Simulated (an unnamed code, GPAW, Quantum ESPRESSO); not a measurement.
# Monolayer T-SnS2: surface electronic structure, part 9 of 9

Aim: the bands that angle-resolved photoemission would see on monolayer T-SnS2, and the vacuum level. Spin–orbit coupling is left out of the bands unless a step names it.

unnamed code, Quantum ESPRESSO 7.5 and GPAW 26.7.0; DFT, LDA, plane-wave PAW, default files, scalar-relativistic (the session's first sound run).

So far. Step 4 (Bands by layer): The largest force component on a free atom is 0.087 eV/Å. The relaxation held a dispersion term that this run leaves out, so the two needn't agree; the term doesn't enter the levels.

## (11) GPAW with atomic orbitals (continued)

Level of this step: DFT, LDA, PAW datasets of GPAW, numerical atomic orbitals (LCAO), scalar-relativistic (GPAW).

From the valence-band maximum. Table of planar mean, electrostatic potential by z:

z (Å), planar mean, electrostatic potential (eV) and a bar from the least value:
```
      0.0        6.9 ##############################
      0.5        6.9 ##############################
      1.0        6.9 ##############################
      1.5        6.9 ##############################
      2.0        6.9 ##############################
      2.5        6.9 ##############################
      3.0        6.9 ##############################
      3.5        6.9 ##############################
      4.0        6.9 ##############################
      4.5        6.9 ##############################
      5.0        6.9 ##############################
      5.5        6.9 ##############################
      6.0        6.7 ##############################
      6.5        5.4 ############################
      7.0       -0.4 ####################
      7.5      -12.1 ####
      8.0       -5.5 #############
      8.5       -8.4 #########
      9.0      -15.2 
      9.5       -7.0 ###########
     10.0       -6.5 ############
     10.5      -11.2 #####
     11.0        1.1 ######################
     11.5        5.8 ############################
     12.0        6.7 ##############################
     12.5        6.9 ##############################
     13.0        6.9 ##############################
     13.5        6.9 ##############################
     14.0        6.9 ##############################
     14.5        6.9 ##############################
     15.0        6.9 ##############################
     15.5        6.9 ##############################
     16.0        6.9 ##############################
     16.5        6.9 ##############################
     17.0        6.9 ##############################
     17.5        6.9 ##############################
```

The DOS has structure finer than the step of the table below, so its rows give means over 0.5 eV, whole bins alone (the curve runs from -22.1 to 7.97 eV). Peaks (eV: height): -20.73: 37.2, -10.93: 5.60, -0.23: 7.25.

The DOS by E, zero at the valence-band maximum; means over each step:

| E (eV) | DOS (states/eV/cell) |
| --- | --- |
| -21.5 | 0 |
| -21.0 | 7.17 |
| -20.5 | 12.8 |
| -20.0 | 3.2e-4 |
| -19.5 | 0 |
| -19.0 | 0 |
| -18.5 | 0 |
| -18.0 | 0 |
| -17.5 | 0 |
| -17.0 | 0 |
| -16.5 | 0 |
| -16.0 | 0 |
| -15.5 | 0 |
| -15.0 | 0 |
| -14.5 | 0 |
| -14.0 | 0.00178 |
| -13.5 | 0.426 |
| -13.0 | 0.655 |
| -12.5 | 0.754 |
| -12.0 | 0.998 |
| -11.5 | 1.80 |
| -11.0 | 3.26 |
| -10.5 | 0.111 |
| -10.0 | 0 |
| -9.5 | 0 |
| -9.0 | 0 |
| -8.5 | 0 |
| -8.0 | 0 |
| -7.5 | 0.0527 |
| -7.0 | 1.27 |
| -6.5 | 0.843 |
| -6.0 | 0.543 |
| -5.5 | 0.514 |
| -5.0 | 0.693 |
| -4.5 | 0.569 |
| -4.0 | 1.77 |
| -3.5 | 1.21 |
| -3.0 | 1.53 |
| -2.5 | 2.07 |
| -2.0 | 2.45 |
| -1.5 | 1.13 |
| -1.0 | 1.77 |
| -0.5 | 4.95 |
| 0.0 | 2.64 |
| 0.5 | 0.00198 |
| 1.0 | 0 |
| 1.5 | 0.208 |
| 2.0 | 0.829 |
| 2.5 | 1.59 |
| 3.0 | 1.37 |
| 3.5 | 0.00734 |
| 4.0 | 0.113 |
| 4.5 | 0.273 |
| 5.0 | 1.27 |
| 5.5 | 1.54 |
| 6.0 | 1.80 |
| 6.5 | 2.72 |
| 7.0 | 2.38 |
| 7.5 | 1.88 |

Levels are drawn here with a half width of 0.08 eV, so heights of A(k,E) don't compare between steps with other widths.

## (12) Cross-check between programs

Same cell, functional and SCF mesh; potentials, basis and cutoffs are each program's own. Levels count from each run's own zero. The LCAO run uses a double-zeta polarised basis, which isn't converged: its levels can miss those of plane waves by tenths of an eV or more, filled ones included.

| quantity | unnamed code | QE | GPAW | GPAW LCAO |
| --- | --- | --- | --- | --- |
| ionisation potential, upper face (eV) | 7.03 | 7.03 | 7.03 | 6.92 |
| level at K (eV) | -3.60 | -3.60 | -3.60 | -3.66 |
| level at K (eV) | -3.17 | -3.17 | -3.17 | -3.22 |
| level at K (eV) | -0.53 | -0.53 | -0.53 | -0.51 |
| level at K (eV) | 2.78 | 2.77 | 2.78 | 2.83 |
| level at Γ (eV) | -0.70 | -0.70 | -0.71 | -0.59 |
| level at Γ (eV) | -0.55 | -0.55 | -0.56 | -0.52 |
| level at Γ (eV) | -0.12 | -0.13 | -0.12 | -0.16 |
| level at Γ (eV) | 2.30 | 2.30 | 2.30 | 2.38 |
| level at M (eV) | -1.93 | -1.93 | -1.93 | -1.90 |
| level at M (eV) | -0.39 | -0.40 | -0.39 | -0.37 |
| level at M (eV) | -0.22 | -0.23 | -0.22 | -0.26 |
| level at M (eV) | 1.53 | 1.52 | 1.53 | 1.58 |

## (13) Outcome

| Property | Result |
| --- | --- |
| ionisation potential | 7.03 eV |
| electron affinity (Kohn–Sham) | 5.50 eV |

**Reading.** The valence top of monolayer T-SnS2 lies 7.03 eV below the vacuum and the lowest empty level 5.50 eV. The gap on the path is indirect, from a point between Γ and M to M. The scalar-relativistic gap is 0.30 eV wider than in the crystal as given, the usual direction, since the bands that disperse along the stacking narrow in few sheets; relaxation of the sheet may add to it. At 21.2 eV the valence spectrum has its highest listed peaks within 9.45 eV at 0.4 eV (S 3p), 2.1 eV (S 3p) and 3.8 eV (S 3p). At 1486.7 eV the valence spectrum has its highest listed peaks within 13 eV at 0.4 eV (S 3p), 2.1 eV (S 3p), 6.7 eV (Sn 5s) and 11.1 eV (S 3s), and the deeper Sn 4d line at 20.6 eV is higher still (without the spin–orbit splitting that a measurement shows). The shell named is the one with most of the intensity, cross sections included, not always the one with most states there. In the main run, from 1486.7 eV towards hard X-rays the S 3s share grows by 13 points, as its cross section falls more slowly with photon energy than those of the shells it gains on. With PBEsol, the ionisation potential moves from 7.03 to 6.87 eV. The plane-wave programs agree on the ionisation potential, upper face to 0.01 eV. Over the 12 levels in this table, those of QE differ from the unnamed code's by 0.004 eV on average and 0.007 eV at most, matching each to the nearest level within 0.3 eV. Over the 12 levels in this table, those of GPAW differ from the unnamed code's by 0.003 eV on average and 0.007 eV at most, matching each to the nearest level within 0.3 eV. Over the 12 levels in this table, those of GPAW LCAO differ from the unnamed code's by 0.048 eV on average and 0.108 eV at most, matching each to the nearest level within 0.3 eV. The structure comes from a computed Materials Project entry, not from a measurement. The in-plane lattice is the parent's, not this functional's own, and band edges are sensitive to such strain. Semilocal functionals put filled localised shells such as Sn 4d too near the top of the filled states. Spin–orbit coupling is left out, which matters for the heavy atoms here. The affinity uses the Kohn–Sham gap, which is too small, so the true affinity is lower and the true ionisation potential usually higher.

Measured cost of this study's runs, whether or not they are used above (SnS2, 3 atoms), on shared hosts:

| program | run | level | k-mesh | cutoff | hardware | wall time |
| --- | --- | --- | --- | --- | --- | --- |
| unnamed code | SCF, states at listed k-points, fields at the nuclei and DOS | LDA | 12×12×1 | 420 eV | 8 threads of Intel Xeon at 2.60GHz (Ice Lake) | 2.5 s |

Each time is that of one step. Some steps read the files of earlier runs, which need not all be listed here.

[Logs are printed without paths, hosts, clocks, repeated set-up lines and the standing remarks that a program may print on its own settings, such as how far it seeks lower states.]

[Hosts, paths, dates, database ids (printed as entryN), source tags and the programs' standing remarks are cut or masked in the printed files.]

[Maps of the electrostatic potential energy from the unnamed code leave out the sawtooth potential of an applied field or a dipole correction, so their vacuum need not be flat; work functions include it.]
